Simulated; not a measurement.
**Cost against accuracy in the optics of H2CClF**

Aim: to see which settings the spectrum of H2CClF depends on, and what each costs.

Main program and level: unnamed code; DFT, PBE, plane-wave PAW, default files, scalar-relativistic, independent-particle optical response without local fields.

### 1. The starting structure

Symmetry: P2_1, No. 4, monoclinic system. Conventional cell: a = 5.021 Å, b = 4.148 Å, c = 6.768 Å, α = 90.00°, β = 108.21°, γ = 90.00°. Nearest to Cl lie 1 C at 1.79 Å. Nearest to F lie 1 C at 1.37 Å. Nearest to C lie 2 H at 1.08 to 1.10 Å and 1 F at 1.37 Å and 1 Cl at 1.79 Å. Nearest to H lie 1 C at 1.08 Å. H has 1 C at 1.10 Å nearest. Farther neighbours and most contacts between anions are not listed.

### 2. Spectrum

With the density converged, the vertical transitions are summed over the zone.

File input.yaml:

```yaml
crystal:
  lattice:
    - [5.0206, 0.0, 0.0]
    - [0.0, 4.1477, 0.0]
    - [-2.1143188253, 0.0, 6.4288463713]
  atoms:
    - { symbol: Cl, position: [0.8301, 0.5061, 0.6339] }
    - { symbol: Cl, position: [0.1699, 0.0061, 0.3661] }
    - { symbol: F, position: [0.7372, 0.4575, 0.986] }
    - { symbol: F, position: [0.2628, 0.9575, 0.014] }
    - { symbol: C, position: [0.6494, 0.6398, 0.8084] }
    - { symbol: C, position: [0.3506, 0.1398, 0.1916] }
    - { symbol: H, position: [0.428, 0.606, 0.735] }
    - { symbol: H, position: [0.572, 0.106, 0.265] }
    - { symbol: H, position: [0.708, 0.8911, 0.85] }
    - { symbol: H, position: [0.292, 0.3911, 0.15] }
kpoints:
  mp_grid: { grid: [5, 6, 4] }
scf:
  occupations: { method: fixed }
hamiltonian:
  xc: pbe
  pseudopotentials: { kind: paw }
output:
  optics:
    e_range: [0, 14]
    de: 0.05
    sigma: 0.1
    nscf_kmesh: { grid: [6, 6, 4] }
    bands: { spectra_wanted_up_to: 14 }
```

The run is started by

```sh
$ dft run input.yaml --threads 4 --pin off --max-ram 8192MiB --backend cpu --events-out ev --progress --plain --runs-dir out
```

Numbers of over 12 decimals in the logs are rounded to 6 here.

The log of the run:

```text
[...]
Crystal: 10 atoms, lattice volume = 133.874 Å³
Basis set: ecut = 420 eV, 2603 PW (Γ)
Bands: 30, of which v1, the nominal top of the filled ones, is band 20 counted from 1 (19 counted from 0)
[...]
Space group: P21 (ITA 4), of the structure as read, at distance tolerance 5.1e-5 Å
k-points: 44 of 120 (time reversal used)
[...]
preconditioner: auto → Resta (q_TF=auto, 2.231 Å⁻¹)  ε∞=2.9  [insulator: Δε(μ)=6.060 eV  Ē_g=14.066 eV  n_scr=26 (ndim 8)  ℏωp=19.3 eV  f_vac=0.110  ε∞_Penn≈2.9]
[...]
SCF 1 converged in 10 iterations: F = -4341.587352 eV  dr2 = 4.89e-13
[...]
SCF converged after 10 iterations
Free energy (F): -4341.587352 eV
[...]
Fermi energy:    -0.679474 eV
[...]
(head of the table of spectra)
# eps_inf(xx yy zz) = 2.596375 2.367266 2.640087
# eps_inf_bands = all
# eps_inf_summed_bands(xx yy zz) = 2.520950 2.293294 2.571247
# eps_inf_completed(xx yy zz) = 2.596375 2.367266 2.640087
# k_sum = mesh_cells
# eps2_relative_error = 0.0009
# eps_inf_relative_error = 0.0044
# f_sum_n_eff(xx yy zz) = 22.352997 22.918974 23.768546 of n_electrons = 40.000000
# f_sum_n_eff_momentum_only(xx yy zz) = 28.076628 28.134424 29.425735
# n_bands = 53
# n_bands_set_by = photon_energy
# valid_up_to_ev = 21.278309
# evaluated_top_ev = 47.100000
# all_electron_strengths = true
# band_completion = completed
# lanczos_steps = 8
# wanted_up_to_ev = 14.000000
# change_inside_cells = 0.0004 (estimated)
```

It took 64 s on 4 threads of Arm Neoverse V1, shared host; peak memory 1.5 GiB; 4.2 min of CPU time.

Read-outs, printed or worked out from the files:

- electronic dielectric constant ε∞, mean over x, y and z (by symmetry where fewer were run): 2.535
- absorption onset, first axis (α over 10⁴ cm⁻¹, or the direct gap if that lies higher): 6.094 eV
- main peak of Im epsilon, first axis: 8.259 eV
- least direct gap on the mesh: 6.031 eV
- bands summed: 53
- spectra valid up to: 21.28 eV
- program's estimate of the k-sum error in Im epsilon: 0.09 %
- electrons in the f-sum: 22.35

The Im ε has structure finer than the step of the table below, so its rows give means over 0.5 eV, whole bins alone (the curve runs from 0 to 14 eV). Peaks (eV: height): E ∥ x 6.85: 2.32, 7.35: 1.50, 8.25: 5.66, 9.65: 3.12, 11.55: 5.43; E ∥ y 8.45: 1.87, 10.30: 2.36, 11.40: 5.39, 13.75: 3.49; E ∥ z 7.30: 2.16, 8.30: 7.09, 11.55: 3.60, 13.45: 3.97.

The Im ε by photon energy; means over each step:

| photon energy (eV) | E ∥ x | E ∥ y | E ∥ z |
| --- | --- | --- | --- |
| 5.5 | 0 | 0 | 0 |
| 6.0 | 0.123 | 0.0560 | 0.0100 |
| 6.5 | 0.955 | 0.642 | 0.307 |
| 7.0 | 1.41 | 0.720 | 1.44 |
| 7.5 | 0.930 | 0.769 | 1.03 |
| 8.0 | 3.05 | 0.986 | 3.51 |
| 8.5 | 4.70 | 1.59 | 5.93 |
| 9.0 | 1.92 | 1.07 | 2.37 |
| 9.5 | 2.70 | 1.41 | 1.68 |
| 10.0 | 2.09 | 2.08 | 1.87 |
| 10.5 | 1.55 | 1.90 | 1.33 |
| 11.0 | 3.75 | 2.15 | 2.53 |
| 11.5 | 4.83 | 3.87 | 3.26 |
| 12.0 | 1.84 | 2.48 | 1.99 |
| 12.5 | 1.95 | 2.17 | 2.17 |
| 13.0 | 1.71 | 2.03 | 2.40 |
| 13.5 | 1.89 | 2.92 | 3.73 |

### 3. Functional LDA

The cell stays as it is, so only the potential changes with the functional.

This step: DFT, LDA, plane-wave PAW, default files, scalar-relativistic, independent-particle optical response without local fields.

input.yaml, as its differences from that of step 2:

```diff
@@ -21,3 +21,3 @@
 hamiltonian:
-  xc: pbe
+  xc: lda
   pseudopotentials: { kind: paw }
```

The log of the run:

```text
[...]
Crystal: 10 atoms, lattice volume = 133.874 Å³
Basis set: ecut = 420 eV, 2603 PW (Γ)
Bands: 30, of which v1, the nominal top of the filled ones, is band 20 counted from 1 (19 counted from 0)
[...]
k-points: 44 of 120 (time reversal used)
[...]
SCF 1 converged in 10 iterations: F = -4224.040621 eV  dr2 = 7.75e-12
[...]
SCF converged after 10 iterations
Free energy (F): -4224.040621 eV
[...]
Fermi energy:    -0.857197 eV
[...]
(head of the table of spectra)
# eps_inf(xx yy zz) = 2.686740 2.450288 2.726746
# eps_inf_bands = all
# eps_inf_summed_bands(xx yy zz) = 2.613292 2.377848 2.659778
# eps_inf_completed(xx yy zz) = 2.686740 2.450288 2.726746
# k_sum = mesh_cells
# eps2_relative_error = 0.0008
# eps_inf_relative_error = 0.0044
# f_sum_n_eff(xx yy zz) = 22.526306 23.056294 23.923281 of n_electrons = 40.000000
# f_sum_n_eff_momentum_only(xx yy zz) = 28.378496 28.401215 29.708716
# n_bands = 54
# n_bands_set_by = photon_energy
# valid_up_to_ev = 21.181930
# evaluated_top_ev = 47.050000
# all_electron_strengths = true
# band_completion = completed
# lanczos_steps = 8
# wanted_up_to_ev = 14.000000
# change_inside_cells = 0.0004 (estimated)
```

Run time: 65 s. Hardware: 4 threads; peak memory 1.5 GiB.

Numbers from this step:

| Property | Result |
| --- | --- |
| electronic dielectric constant ε∞, mean over x, y and z (by symmetry where fewer were run) | 2.621 |
| absorption onset, first axis (α over 10⁴ cm⁻¹, or the direct gap if that lies higher) | 5.851 eV |
| main peak of Im epsilon, first axis | 8.299 eV |
| least direct gap on the mesh | 5.800 eV |
| bands summed | 54 |
| spectra valid up to | 21.18 eV |
| program's estimate of the k-sum error in Im epsilon | 0.08 % |
| electrons in the f-sum | 22.53 |

The Im ε, E ∥ x has structure finer than the step of the table below, so its rows give means over 0.5 eV, whole bins alone (the curve runs from 0 to 14 eV). Peaks (eV: height): base run 6.85: 2.32, 7.35: 1.50, 8.25: 5.66, 9.65: 3.12, 11.55: 5.43; functional LDA 6.65: 2.33, 7.20: 1.71, 8.30: 5.69, 9.30: 3.20, 11.45: 5.52.

The runs together, line E ∥ x. Table of Im ε, E ∥ x by photon energy; means over each step:

| photon energy (eV) | base run | functional LDA |
| --- | --- | --- |
| 5.5 | 0 | 3.9e-4 |
| 6.0 | 0.123 | 0.614 |
| 6.5 | 0.955 | 1.53 |
| 7.0 | 1.41 | 1.25 |
| 7.5 | 0.930 | 1.31 |
| 8.0 | 3.05 | 4.48 |
| 8.5 | 4.70 | 3.81 |
| 9.0 | 1.92 | 2.53 |
| 9.5 | 2.70 | 2.63 |
| 10.0 | 2.09 | 1.78 |
| 10.5 | 1.55 | 2.04 |
| 11.0 | 3.75 | 4.01 |
| 11.5 | 4.83 | 4.32 |
| 12.0 | 1.84 | 1.92 |
| 12.5 | 1.95 | 1.82 |
| 13.0 | 1.71 | 1.93 |
| 13.5 | 1.89 | 1.72 |

ε∞ goes from 2.53 to 2.62, the least direct gap goes from 6.03 to 5.80 eV, the onset goes from 6.09 to 5.85 eV and the main peak goes from 8.26 to 8.30 eV, at about the same cost.

### 4. Functional r2SCAN

r2SCAN is a meta-GGA; through the kinetic-energy density it tends to open gaps somewhat over a GGA.

This step: DFT, r2SCAN, plane-wave PAW, default files, scalar-relativistic, independent-particle optical response without local fields.

input.yaml, as its differences from that of step 3:

```diff
@@ -21,3 +21,3 @@
 hamiltonian:
-  xc: lda
+  xc: r2scan
   pseudopotentials: { kind: paw }
```

The log of the run:

```text
[...]
Crystal: 10 atoms, lattice volume = 133.874 Å³
Basis set: ecut = 500 eV, 3397 PW (Γ), exchange–correlation on 160×128×200 points (64 copies of the dense FFT grid, shifted against one another)
Bands: 30, of which v1, the nominal top of the filled ones, is band 20 counted from 1 (19 counted from 0)
[...]
k-points: 44 of 120 (time reversal used)
[...]
SCF 1 converged in 10 iterations: F = -4354.546809 eV  dr2 = 1.78e-12
[...]
SCF converged after 10 iterations
Free energy (F): -4354.546809 eV
[...]
Fermi energy:    -1.091283 eV
[...]
(head of the table of spectra)
# eps_inf(xx yy zz) = 2.473758 2.271932 2.509896
# eps_inf_bands = all
# eps_inf_summed_bands(xx yy zz) = 2.400782 2.200194 2.442900
# eps_inf_completed(xx yy zz) = 2.473758 2.271932 2.509896
# k_sum = mesh_cells
# eps2_relative_error = 0.0010
# eps_inf_relative_error = 0.0047
# f_sum_n_eff(xx yy zz) = 23.398641 23.975202 24.850444 of n_electrons = 40.000000
# f_sum_n_eff_momentum_only(xx yy zz) = 26.619798 26.676503 27.893617
# n_bands = 53
# n_bands_set_by = photon_energy
# valid_up_to_ev = 22.394950
# evaluated_top_ev = 49.550000
# all_electron_strengths = true
# band_completion = completed
# lanczos_steps = 8
# wanted_up_to_ev = 14.000000
# change_inside_cells = 0.0004 (estimated)
```

The job ended after 1.8 min (4 threads; peak memory 1.9 GiB; 7.1 min of CPU time).

This step gave:

| Property | Result |
| --- | --- |
| electronic dielectric constant ε∞, mean over x, y and z (by symmetry where fewer were run) | 2.419 |
| absorption onset, first axis (α over 10⁴ cm⁻¹, or the direct gap if that lies higher) | 6.668 eV |
| main peak of Im epsilon, first axis | 8.927 eV |
| least direct gap on the mesh | 6.612 eV |
| bands summed | 53 |
| spectra valid up to | 22.39 eV |
| program's estimate of the k-sum error in Im epsilon | 0.1 % |
| electrons in the f-sum | 23.40 |

The Im ε, E ∥ x has structure finer than the step of the table below, so its rows give means over 0.5 eV, whole bins alone (the curve runs from 0 to 14 eV). Peaks (eV: height): base run 6.85: 2.32, 7.35: 1.50, 8.25: 5.66, 9.65: 3.12, 11.55: 5.43; functional r2SCAN 7.40: 2.20, 7.95: 1.42, 8.95: 5.77, 10.25: 2.90, 12.30: 5.43.

The runs together, line E ∥ x. Table of Im ε, E ∥ x by photon energy; means over each step:

| photon energy (eV) | base run | functional r2SCAN |
| --- | --- | --- |
| 5.5 | 0 | 0 |
| 6.0 | 0.123 | 0 |
| 6.5 | 0.955 | 0.0297 |
| 7.0 | 1.41 | 0.756 |
| 7.5 | 0.930 | 1.35 |
| 8.0 | 3.05 | 0.939 |
| 8.5 | 4.70 | 1.57 |
| 9.0 | 1.92 | 5.11 |
| 9.5 | 2.70 | 2.57 |
| 10.0 | 2.09 | 2.14 |
| 10.5 | 1.55 | 2.36 |
| 11.0 | 3.75 | 1.63 |
| 11.5 | 4.83 | 2.50 |
| 12.0 | 1.84 | 4.40 |
| 12.5 | 1.95 | 3.16 |
| 13.0 | 1.71 | 1.64 |
| 13.5 | 1.89 | 1.74 |

ε∞ goes from 2.53 to 2.42, the least direct gap goes from 6.03 to 6.61 eV, the onset goes from 6.09 to 6.67 eV and the main peak goes from 8.26 to 8.93 eV, at 1.7 times the base run's time.

### 5. Static response with local fields, r2SCAN

Perturbation theory gives the static response with local fields and the functional's kernel, and it needs no empty bands.

This step: DFT, r2SCAN, plane-wave PAW, default files, scalar-relativistic, static field response by perturbation theory with local fields.

input.yaml, as its differences from that of step 4:

```diff
@@ -23,8 +23,2 @@
   pseudopotentials: { kind: paw }
-output:
-  optics:
-    e_range: [0, 14]
-    de: 0.05
-    sigma: 0.1
-    nscf_kmesh: { grid: [6, 6, 4] }
-    bands: { spectra_wanted_up_to: 14 }
+dielectric: {}
```

The log of the run:

```text
[...]
Crystal: 10 atoms, lattice volume = 133.874 Å³
Basis set: ecut = 500 eV, 3397 PW (Γ), exchange–correlation on 160×128×200 points (64 copies of the dense FFT grid, shifted against one another)
Bands: 30, of which v1, the nominal top of the filled ones, is band 20 counted from 1 (19 counted from 0)
[...]
k-points: 62 of 120 (irreducible under 1 space group operation, time reversal used)
[...]
SCF 1 converged in 9 iterations: F = -4354.546809 eV  dr2 = 5.39e-11
[...]
DFPT response loops at Γ: preconditioner auto → none (the input reference at scf.mixing.eps_inf says where Resta's filter doesn't serve); β = 0.50; Broyden in place of MSR1
SCF converged after 9 iterations
Free energy (F): -4354.546809 eV
[...]
Fermi energy:    -1.091284 eV
[...]
ε∞ (high-frequency dielectric tensor):
[...]
```

Elapsed: 2.1 min, on 4 threads; peak memory 2 GiB; 8.1 min of CPU time.

Read-outs, printed or worked out from the files:

| Quantity | Value |
| --- | --- |
| electronic dielectric constant ε∞, mean over x, y and z (by symmetry where fewer were run) | 2.186 |

ε∞ with local fields:

```
 2.23  0.00 -0.17
 0.00  2.09  0.00
-0.17  0.00  2.24
```

Diagonal elements. Born, by row:

| atom | Z*xx (e) | Z*yy (e) | Z*zz (e) |
| --- | --- | --- | --- |
| Cl1 | -0.553 | -0.236 | -0.53 |
| Cl2 | -0.553 | -0.236 | -0.53 |
| F3 | -0.369 | -0.591 | -1.22 |
| F4 | -0.369 | -0.591 | -1.22 |
| C5 | 0.858 | 0.707 | 1.707 |
| C6 | 0.858 | 0.707 | 1.707 |
| H7 | 0.031 | 0.074 | 0.024 |
| H8 | 0.031 | 0.074 | 0.024 |
| H9 | 0.033 | 0.046 | 0.02 |
| H10 | 0.033 | 0.046 | 0.02 |

The principal values of the ε∞ with local fields are 2.06, 2.09 and 2.40.

### 6. The ladder

Missteps, static runs and runs along another axis are left out of this table.

Times are for 4 threads of Arm Neoverse V1, shared host. Results by setting:

| no. | run | electronic dielectric constant ε∞, mean over x, y and z (by symmetry where fewer were run) | least direct gap on the mesh (eV) | absorption onset, first axis (α over 10⁴ cm⁻¹, or the direct gap if that lies higher) (eV) | main peak of Im epsilon, first axis (eV) | time | memory (GiB) |
| --- | --- | --- | --- | --- | --- | --- | --- |
| 1 | spectrum | 2.535 | 6.031 | 6.094 | 8.259 | 64 s | 1.5 |
| 2 | functional LDA | 2.621 | 5.800 | 5.851 | 8.299 | 65 s | 1.5 |
| 3 | functional r2SCAN | 2.419 | 6.612 | 6.668 | 8.927 | 1.8 min | 1.9 |

### 7. Results

| Quantity | Value |
| --- | --- |
| electronic dielectric constant ε∞, mean over x, y and z (by symmetry where fewer were run) (independent particles) | 2.53 |
| absorption onset, first axis (α over 10⁴ cm⁻¹, or the direct gap if that lies higher) | 6.09 eV |
| main peak of Im epsilon, first axis | 8.26 eV |
| electronic dielectric constant ε∞, mean over x, y and z (by symmetry where fewer were run) (static response with local fields, r2SCAN) | 2.19 |

What this shows: ε∞ moves most in “functional r2SCAN” (-5 %) and “functional LDA” (+3 %). The absorption coefficient passes 10⁴ cm⁻¹ at 6.09 eV, in the ultraviolet, so the visible is passed. Across the runs of step 6 the electronic dielectric constant ε∞, mean over x, y and z (by symmetry where fewer were run) runs from 2.42 (functional r2SCAN) to 2.62 (functional LDA), while the wall time spans a factor of 1.7. In the base spectrum excitons and phonon-assisted transitions are missing, and so are local fields; PBE gaps are as a rule too small, which pulls the onset down and ε∞ up. In the base run ε includes the program's bounded estimate of what the bands above those summed add.

[Logs are printed without paths, hosts, clocks, repeated set-up lines and the standing remarks that a program may print on its own settings, such as how far it seeks lower states.]

[Hosts, paths, dates, database ids (printed as entryN), source tags and the programs' standing remarks are cut or masked in the printed files.]
